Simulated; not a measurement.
# Magnetic state of NiH2O2 from several starts

Wanted: the moments of NiH2O2 and the energy of each order that was tried.

Method: PBE with U = 4.8 eV on Ni d; plane-wave spin-polarised DFT, collinear, default PAW files, self-consistent single point.

Report form: the programs' logs are mostly left out.

### Step 1. The starting structure

The structure is monoclinic, space group C2 (No. 5). The conventional cell has a = 5.460 Å, b = 3.153 Å, c = 4.663 Å, α = 90.00°, β = 90.58°, γ = 90.00°. Ni has 6 O at 2.08 to 2.09 Å nearest. Nearest to H lie 1 O at 0.97 Å. O has 1 H at 0.97 Å and 3 Ni at 2.08 to 2.09 Å nearest. Farther neighbours and most contacts between anions are not listed.

### Step 2. Order 1, typed as ferro +

The first start has every moment pointing the same way.

The input, input.yaml:

```yaml
crystal:
  lattice:
    - [2.7300850678, -1.5766758793, 0.0]
    - [2.7300850678, 1.5766758793, 0.0]
    - [-0.0469734545, 0.0, 4.6627837201]
  atoms:
    - { symbol: Ni, position: [0.071086, 0.928914, 0.0], spin: 2.0 }
    - { symbol: H, position: [0.385614, 0.278966, 0.571461] }
    - { symbol: H, position: [0.721034, 0.614386, 0.428539] }
    - { symbol: O, position: [0.401757, 0.262912, 0.779703] }
    - { symbol: O, position: [0.737088, 0.598243, 0.220297] }
magnetization:
  spin_polarized: true
kpoints:
  mp_grid: { grid: [12, 12, 8] }
hamiltonian:
  xc: pbe
  hubbard:
    sites: [{ species: Ni, l: d, u_eff: 4.8 }]
    projectors: ortho-atomic
scf:
  occupations: { method: fermi_dirac, width: 0.1 }
checkpoint:
  write: ground.run
  compress: false
  write_wavefunctions: false
  write_every: 100000
```

Run with:

```console
$ dft run input.yaml --threads 4 --pin off --max-ram 8192MiB --backend cpu --events-out ev --progress --plain --runs-dir out
```

The job ended after 33 s (4 threads of Arm Neoverse V1, shared host; peak memory 1.9 GiB; 2.1 min of CPU time).

Site moment by atom:

| atom | site moment (μB) |
| --- | --- |
| Ni1 | 1.70 |
| H2 | 0.00 |
| H3 | 0.00 |
| O4 | 0.05 |
| O5 | 0.05 |

The run ends ferromagnetic, with moments up to 1.70 μB.

### Step 3. Order 2, typed as antiferro q=(0,1/2,0) +−

Wavevectors q are in fractions of the reciprocal vectors of the first cell as typed.

Now an order with opposed moments, at the same cutoff and smearing.

To compare like with like, the orbital state of the lowest run so far is carried over.

The cell is doubled to 10 atoms to hold this order.

The input, input.yaml:

```yaml
crystal:
  lattice:
    - [2.7300850678, -1.5766758793, 0.0]
    - [5.4601701356, 3.1533517586, 0.0]
    - [-0.0469734545, 0.0, 4.6627837201]
  atoms:
    - { symbol: Ni, position: [0.071086, 0.464457, 0.0], spin: 2.0 }
    - { symbol: Ni, position: [0.071086, 0.964457, 0.0], spin: -2.0 }
    - { symbol: H, position: [0.385614, 0.139483, 0.571461] }
    - { symbol: H, position: [0.385614, 0.639483, 0.571461] }
    - { symbol: H, position: [0.721034, 0.307193, 0.428539] }
    - { symbol: H, position: [0.721034, 0.807193, 0.428539] }
    - { symbol: O, position: [0.401757, 0.131456, 0.779703] }
    - { symbol: O, position: [0.401757, 0.631456, 0.779703] }
    - { symbol: O, position: [0.737088, 0.2991215, 0.220297] }
    - { symbol: O, position: [0.737088, 0.7991215, 0.220297] }
magnetization:
  spin_polarized: true
kpoints:
  mp_grid: { grid: [12, 6, 8] }
hamiltonian:
  xc: pbe
  hubbard:
    occupation_matrices:
      a0_more:
        matrix:
          - [0.9977, 0.0, 0.0, 0.0, 0.0]
          - [0.0, 0.9978, 0.0, -0.0003, 0.0]
          - [0.0, 0.0, 0.9978, 0.0, 0.0004]
          - [0.0, -0.0003, 0.0, 0.9974, 0.0]
          - [0.0, 0.0, 0.0004, 0.0, 0.9974]
      a0_less:
        matrix:
          - [0.9959, 0.0003, 0.0, 0.0002, 0.0]
          - [0.0003, 0.459, 0.0, -0.4073, 0.0]
          - [0.0, 0.0, 0.4571, 0.0, 0.4054]
          - [0.0002, -0.4073, 0.0, 0.6886, 0.0]
          - [0.0, 0.0, 0.4054, 0.0, 0.6925]
    sites:
      - { site: 0, l: d, u_eff: 4.8, starting_ns: [{ spin: up, occupation_matrix: a0_more }, { spin: down, occupation_matrix: a0_less }] }
      - { site: 1, l: d, u_eff: 4.8, starting_ns: [{ spin: up, occupation_matrix: a0_less }, { spin: down, occupation_matrix: a0_more }] }
    projectors: ortho-atomic
scf:
  occupations: { method: fermi_dirac, width: 0.1 }
  lower_state_search: "off"
checkpoint:
  write: ground.run
  compress: false
  write_wavefunctions: false
  write_every: 100000
```

Run time: 76 s. Hardware: 4 threads; peak memory 1.8 GiB; 5 min of CPU time.

Site moment by atom:

```csv
atom,site moment (μB)
Ni1,1.70
Ni2,-1.70
H3,0.00
H4,0.00
H5,0.00
H6,0.00
O7,-0.01
O8,0.01
O9,0.02
O10,-0.02
```

The run ends antiferromagnetic, with moments up to 1.70 μB, 0.154 meV an atom below the first run in free energy.

### Step 4. Run 3 (antiferro q=(1/2,1/2,0) +−)

The density is converged from the given moments; the state reached depends on that start.

To compare like with like, the orbital state of the lowest run so far is carried over.

This order needs a doubled cell of 10 atoms.

This run holds the same structure in another cell (a 3.153 → 6.305 Å, b 6.305 → 5.460 Å, γ 60.0 → 30.0°).

The input, input.yaml:

```yaml
crystal:
  lattice:
    - [5.4601701356, -3.1533517586, 0.0]
    - [5.4601701356, 0.0, 0.0]
    - [-0.0469734545, 0.0, 4.6627837201]
  atoms:
    - { symbol: Ni, position: [0.571086, 0.928914, 0.0], spin: 2.0 }
    - { symbol: Ni, position: [0.071086, 0.928914, 0.0], spin: -2.0 }
    - { symbol: H, position: [0.053324, 0.278966, 0.571461] }
    - { symbol: H, position: [0.553324, 0.278966, 0.571461] }
    - { symbol: H, position: [0.053324, 0.614386, 0.428539] }
    - { symbol: H, position: [0.553324, 0.614386, 0.428539] }
    - { symbol: O, position: [0.0694225, 0.262912, 0.779703] }
    - { symbol: O, position: [0.5694225, 0.262912, 0.779703] }
    - { symbol: O, position: [0.0694225, 0.598243, 0.220297] }
    - { symbol: O, position: [0.5694225, 0.598243, 0.220297] }
magnetization:
  spin_polarized: true
kpoints:
  mp_grid: { grid: [6, 12, 8] }
hamiltonian:
  xc: pbe
  hubbard:
    occupation_matrices:
      a0_more:
        matrix:
          - [0.9977, 0.0, 0.0, 0.0, 0.0]
          - [0.0, 0.9977, 0.0, -0.0004, 0.0]
          - [0.0, 0.0, 0.9977, 0.0, 0.0005]
          - [0.0, -0.0004, 0.0, 0.9973, 0.0]
          - [0.0, 0.0, 0.0005, 0.0, 0.9972]
      a0_less:
        matrix:
          - [0.9959, 0.0001, -0.0003, 0.0001, 0.0002]
          - [0.0001, 0.4592, 0.001, -0.4075, -0.0001]
          - [-0.0003, 0.001, 0.4585, 0.0001, 0.4054]
          - [0.0001, -0.4075, 0.0001, 0.6886, 0.0005]
          - [0.0002, -0.0001, 0.4054, 0.0005, 0.692]
    sites:
      - { site: 0, l: d, u_eff: 4.8, starting_ns: [{ spin: up, occupation_matrix: a0_more }, { spin: down, occupation_matrix: a0_less }] }
      - { site: 1, l: d, u_eff: 4.8, starting_ns: [{ spin: up, occupation_matrix: a0_less }, { spin: down, occupation_matrix: a0_more }] }
    projectors: ortho-atomic
scf:
  occupations: { method: fermi_dirac, width: 0.1 }
  lower_state_search: "off"
checkpoint:
  write: ground.run
  compress: false
  write_wavefunctions: false
  write_every: 100000
```

Run time: 77 s. Hardware: 4 threads; peak memory 1.8 GiB; 5.1 min of CPU time.

Site moment by atom:

```
atom  site moment (μB)
 Ni1              1.70
 Ni2             -1.70
  H3              0.00
  H4              0.00
  H5              0.00
  H6              0.00
  O7              0.02
  O8             -0.02
  O9              0.02
 O10             -0.02
```

The run ends antiferromagnetic, with moments up to 1.70 μB, 0.155 meV an atom below the first run in free energy.

### Step 5. Order 4, typed as antiferro q=(0,1/2,1/2) +−

To compare like with like, the orbital state of the lowest run so far is carried over.

The cell is doubled to 10 atoms to hold this order.

This run holds the same structure in another cell (a 6.305 → 3.153 Å, b 5.460 → 6.305 Å, c 4.663 → 5.606 Å, α 90.6 → 56.3°, β 90.5 → 74.1°, γ 30.0 → 60.0°).

The input, input.yaml:

```yaml
crystal:
  lattice:
    - [2.7300850678, -1.5766758793, 0.0]
    - [5.4601701356, 3.1533517586, 0.0]
    - [2.6831116133, 1.5766758793, 4.6627837201]
  atoms:
    - { symbol: Ni, position: [0.071086, 0.464457, 0.0], spin: 2.0 }
    - { symbol: Ni, position: [0.071086, 0.964457, 0.0], spin: -2.0 }
    - { symbol: H, position: [0.385614, 0.8537525, 0.571461] }
    - { symbol: H, position: [0.385614, 0.3537525, 0.571461] }
    - { symbol: H, position: [0.721034, 0.0929235, 0.428539] }
    - { symbol: H, position: [0.721034, 0.5929235, 0.428539] }
    - { symbol: O, position: [0.401757, 0.7416045, 0.779703] }
    - { symbol: O, position: [0.401757, 0.2416045, 0.779703] }
    - { symbol: O, position: [0.737088, 0.188973, 0.220297] }
    - { symbol: O, position: [0.737088, 0.688973, 0.220297] }
magnetization:
  spin_polarized: true
kpoints:
  mp_grid: { grid: [11, 7, 7] }
hamiltonian:
  xc: pbe
  hubbard:
    occupation_matrices:
      a0_more:
        matrix:
          - [0.9977, 0.0, 0.0, 0.0, 0.0]
          - [0.0, 0.9977, 0.0, -0.0005, 0.0]
          - [0.0, 0.0, 0.9977, 0.0, 0.0004]
          - [0.0, -0.0005, 0.0, 0.9972, 0.0]
          - [0.0, 0.0, 0.0004, 0.0, 0.9973]
      a0_less:
        matrix:
          - [0.9959, 0.0006, -0.0001, 0.0003, 0.0001]
          - [0.0006, 0.4608, 0.0001, -0.4073, 0.0]
          - [-0.0001, 0.0001, 0.4568, 0.0, 0.4057]
          - [0.0003, -0.4073, 0.0, 0.6878, 0.0001]
          - [0.0001, 0.0, 0.4057, 0.0001, 0.6929]
    sites:
      - { site: 0, l: d, u_eff: 4.8, starting_ns: [{ spin: up, occupation_matrix: a0_more }, { spin: down, occupation_matrix: a0_less }] }
      - { site: 1, l: d, u_eff: 4.8, starting_ns: [{ spin: up, occupation_matrix: a0_less }, { spin: down, occupation_matrix: a0_more }] }
    projectors: ortho-atomic
scf:
  occupations: { method: fermi_dirac, width: 0.1 }
  lower_state_search: "off"
checkpoint:
  write: ground.run
  compress: false
  write_wavefunctions: false
  write_every: 100000
```

It took 80 s on 4 threads; peak memory 1.7 GiB; 5.3 min of CPU time.

The run ends antiferromagnetic, with moments up to 1.70 μB, 0.0587 meV an atom below the first run in free energy.

### Step 6. Run 5 (antiferro q=(1/2,1/2,1/2) +−)

The shells start from the occupation matrices of the lowest run so far, in the hope that the orders share one orbital state.

The cell is doubled to 10 atoms to hold this order.

This run holds the same structure in another cell (a 3.153 → 6.305 Å, b 6.305 → 5.460 Å, α 56.3 → 61.4°, β 74.1 → 56.3°, γ 60.0 → 30.0°).

input.yaml, the sections that differ from step 5:

```yaml
crystal:
  lattice:
    - [5.4601701356, -3.1533517586, 0.0]
    - [5.4601701356, 0.0, 0.0]
    - [2.6831116133, -1.5766758793, 4.6627837201]
  atoms:
    - { symbol: Ni, position: [0.571086, 0.928914, 0.0], spin: 2.0 }
    - { symbol: Ni, position: [0.071086, 0.928914, 0.0], spin: -2.0 }
    - { symbol: H, position: [0.7675935, 0.278966, 0.571461] }
    - { symbol: H, position: [0.2675935, 0.278966, 0.571461] }
    - { symbol: H, position: [0.8390545, 0.614386, 0.428539] }
    - { symbol: H, position: [0.3390545, 0.614386, 0.428539] }
    - { symbol: O, position: [0.679571, 0.262912, 0.779703] }
    - { symbol: O, position: [0.179571, 0.262912, 0.779703] }
    - { symbol: O, position: [0.959274, 0.598243, 0.220297] }
    - { symbol: O, position: [0.459274, 0.598243, 0.220297] }
kpoints:
  mp_grid: { grid: [11, 11, 11] }
# magnetization, hamiltonian, scf, checkpoint: as in step 5
```

Elapsed: 2.6 min, on 4 threads; peak memory 3.7 GiB.

The run ends antiferromagnetic, with moments up to 1.70 μB, 0.0507 meV an atom below the first run in free energy.

### Step 7. Start 6: antiferro q=(0,0,1/2) +−

To compare like with like, the orbital state of the lowest run so far is carried over.

This order needs a doubled cell of 10 atoms.

This run holds the same structure in another cell (a 6.305 → 3.153 Å, b 5.460 → 3.153 Å, c 5.606 → 9.326 Å, α 61.4 → 90.5°, β 56.3 → 90.5°, γ 30.0 → 60.0°).

input.yaml, the sections that differ from step 6:

```yaml
crystal:
  lattice:
    - [2.7300850678, -1.5766758793, 0.0]
    - [2.7300850678, 1.5766758793, 0.0]
    - [-0.093946909, 0.0, 9.3255674402]
  atoms:
    - { symbol: Ni, position: [0.071086, 0.928914, 0.0], spin: 2.0 }
    - { symbol: Ni, position: [0.071086, 0.928914, 0.5], spin: -2.0 }
    - { symbol: H, position: [0.385614, 0.278966, 0.2857305] }
    - { symbol: H, position: [0.385614, 0.278966, 0.7857305] }
    - { symbol: H, position: [0.721034, 0.614386, 0.2142695] }
    - { symbol: H, position: [0.721034, 0.614386, 0.7142695] }
    - { symbol: O, position: [0.401757, 0.262912, 0.3898515] }
    - { symbol: O, position: [0.401757, 0.262912, 0.8898515] }
    - { symbol: O, position: [0.737088, 0.598243, 0.1101485] }
    - { symbol: O, position: [0.737088, 0.598243, 0.6101485] }
kpoints:
  mp_grid: { grid: [12, 12, 4] }
# magnetization, hamiltonian, scf, checkpoint: as in step 6
```

Run time: 38 s. Hardware: 4 threads; peak memory 1.5 GiB.

The run ends antiferromagnetic, with moments up to 1.70 μB, 0.267 meV an atom below the first run in free energy.

### Step 8. Order 7, typed as antiferro q=(1/2,1/2,0) +−

An open shell under U can end in several orbital states, so this order is run again from the occupation matrices of the lowest run so far.

The input, input.yaml:

```yaml
crystal:
  lattice:
    - [5.4601701356, -3.1533517586, 0.0]
    - [5.4601701356, 0.0, 0.0]
    - [-0.0469734545, 0.0, 4.6627837201]
  atoms:
    - { symbol: Ni, position: [0.571086, 0.928914, 0.0], spin: 2.0 }
    - { symbol: Ni, position: [0.071086, 0.928914, 0.0], spin: -2.0 }
    - { symbol: H, position: [0.053324, 0.278966, 0.571461] }
    - { symbol: H, position: [0.553324, 0.278966, 0.571461] }
    - { symbol: H, position: [0.053324, 0.614386, 0.428539] }
    - { symbol: H, position: [0.553324, 0.614386, 0.428539] }
    - { symbol: O, position: [0.0694225, 0.262912, 0.779703] }
    - { symbol: O, position: [0.5694225, 0.262912, 0.779703] }
    - { symbol: O, position: [0.0694225, 0.598243, 0.220297] }
    - { symbol: O, position: [0.5694225, 0.598243, 0.220297] }
magnetization:
  spin_polarized: true
kpoints:
  mp_grid: { grid: [6, 12, 8] }
hamiltonian:
  xc: pbe
  hubbard:
    occupation_matrices:
      a0_more:
        matrix:
          - [0.9977, 0.0, 0.0, 0.0, 0.0]
          - [0.0, 0.9978, 0.0, -0.0004, 0.0]
          - [0.0, 0.0, 0.9978, 0.0, 0.0004]
          - [0.0, -0.0004, 0.0, 0.9974, 0.0]
          - [0.0, 0.0, 0.0004, 0.0, 0.9973]
      a0_less:
        matrix:
          - [0.9959, 0.0004, 0.0, 0.0003, 0.0]
          - [0.0004, 0.4594, 0.0, -0.4073, 0.0]
          - [0.0, 0.0, 0.4573, 0.0, 0.4053]
          - [0.0003, -0.4073, 0.0, 0.6885, 0.0]
          - [0.0, 0.0, 0.4053, 0.0, 0.6926]
    sites:
      - { site: 0, l: d, u_eff: 4.8, starting_ns: [{ spin: up, occupation_matrix: a0_more }, { spin: down, occupation_matrix: a0_less }] }
      - { site: 1, l: d, u_eff: 4.8, starting_ns: [{ spin: up, occupation_matrix: a0_less }, { spin: down, occupation_matrix: a0_more }] }
    projectors: ortho-atomic
scf:
  occupations: { method: fermi_dirac, width: 0.1 }
  lower_state_search: "off"
checkpoint:
  write: ground.run
  compress: false
  write_wavefunctions: false
  write_every: 100000
```

It took 46 s on 4 threads; peak memory 1.2 GiB; 3 min of CPU time.

The run ends antiferromagnetic, with moments up to 1.70 μB, 0.155 meV an atom below the first run in free energy.

It ends on the same state as the earlier run of this order.

### Step 9. Start 8: antiferro q=(0,1/2,0) +−

An open shell under U can end in several orbital states, so this order is run again from the occupation matrices of the lowest run so far.

input.yaml, the sections that differ from step 8:

```yaml
crystal:
  lattice:
    - [2.7300850678, -1.5766758793, 0.0]
    - [5.4601701356, 3.1533517586, 0.0]
    - [-0.0469734545, 0.0, 4.6627837201]
  atoms:
    - { symbol: Ni, position: [0.071086, 0.464457, 0.0], spin: 2.0 }
    - { symbol: Ni, position: [0.071086, 0.964457, 0.0], spin: -2.0 }
    - { symbol: H, position: [0.385614, 0.139483, 0.571461] }
    - { symbol: H, position: [0.385614, 0.639483, 0.571461] }
    - { symbol: H, position: [0.721034, 0.307193, 0.428539] }
    - { symbol: H, position: [0.721034, 0.807193, 0.428539] }
    - { symbol: O, position: [0.401757, 0.131456, 0.779703] }
    - { symbol: O, position: [0.401757, 0.631456, 0.779703] }
    - { symbol: O, position: [0.737088, 0.2991215, 0.220297] }
    - { symbol: O, position: [0.737088, 0.7991215, 0.220297] }
kpoints:
  mp_grid: { grid: [12, 6, 8] }
# magnetization, hamiltonian, scf, checkpoint: as in step 8
```

The job ended after 76 s (4 threads; peak memory 1.8 GiB; 5 min of CPU time).

The run ends antiferromagnetic, with moments up to 1.70 μB, 0.154 meV an atom below the first run in free energy.

It ends on the same state as the earlier run of this order.

### Step 10. Order 9, typed as antiferro q=(0,1/2,1/2) +−

The same order again, its shells started from the orbital state of the lowest run.

input.yaml, the sections that differ from step 9:

```yaml
crystal:
  lattice:
    - [2.7300850678, -1.5766758793, 0.0]
    - [5.4601701356, 3.1533517586, 0.0]
    - [2.6831116133, 1.5766758793, 4.6627837201]
  atoms:
    - { symbol: Ni, position: [0.071086, 0.464457, 0.0], spin: 2.0 }
    - { symbol: Ni, position: [0.071086, 0.964457, 0.0], spin: -2.0 }
    - { symbol: H, position: [0.385614, 0.8537525, 0.571461] }
    - { symbol: H, position: [0.385614, 0.3537525, 0.571461] }
    - { symbol: H, position: [0.721034, 0.0929235, 0.428539] }
    - { symbol: H, position: [0.721034, 0.5929235, 0.428539] }
    - { symbol: O, position: [0.401757, 0.7416045, 0.779703] }
    - { symbol: O, position: [0.401757, 0.2416045, 0.779703] }
    - { symbol: O, position: [0.737088, 0.188973, 0.220297] }
    - { symbol: O, position: [0.737088, 0.688973, 0.220297] }
kpoints:
  mp_grid: { grid: [11, 7, 7] }
# magnetization, hamiltonian, scf, checkpoint: as in step 9
```

Run time: 85 s. Hardware: 4 threads; peak memory 1.7 GiB.

The run ends antiferromagnetic, with moments up to 1.70 μB, 0.0587 meV an atom below the first run in free energy.

It ends on the same state as the earlier run of this order.

[end of part 1 of 2]

[Logs and program files are shortened in this print: banners, set-up blocks, solver, clock and traceback lines can be left out without a mark of their own.]

[Logs are printed without paths, hosts, clocks, repeated set-up lines and the standing remarks that a program may print on its own settings, such as how far it seeks lower states.]

[Hosts, paths, dates, database ids (printed as entryN), source tags and the programs' standing remarks are cut or masked in the printed files.]

[Where a cell is said to come from a database of computed structures, the database is the Materials Project.]
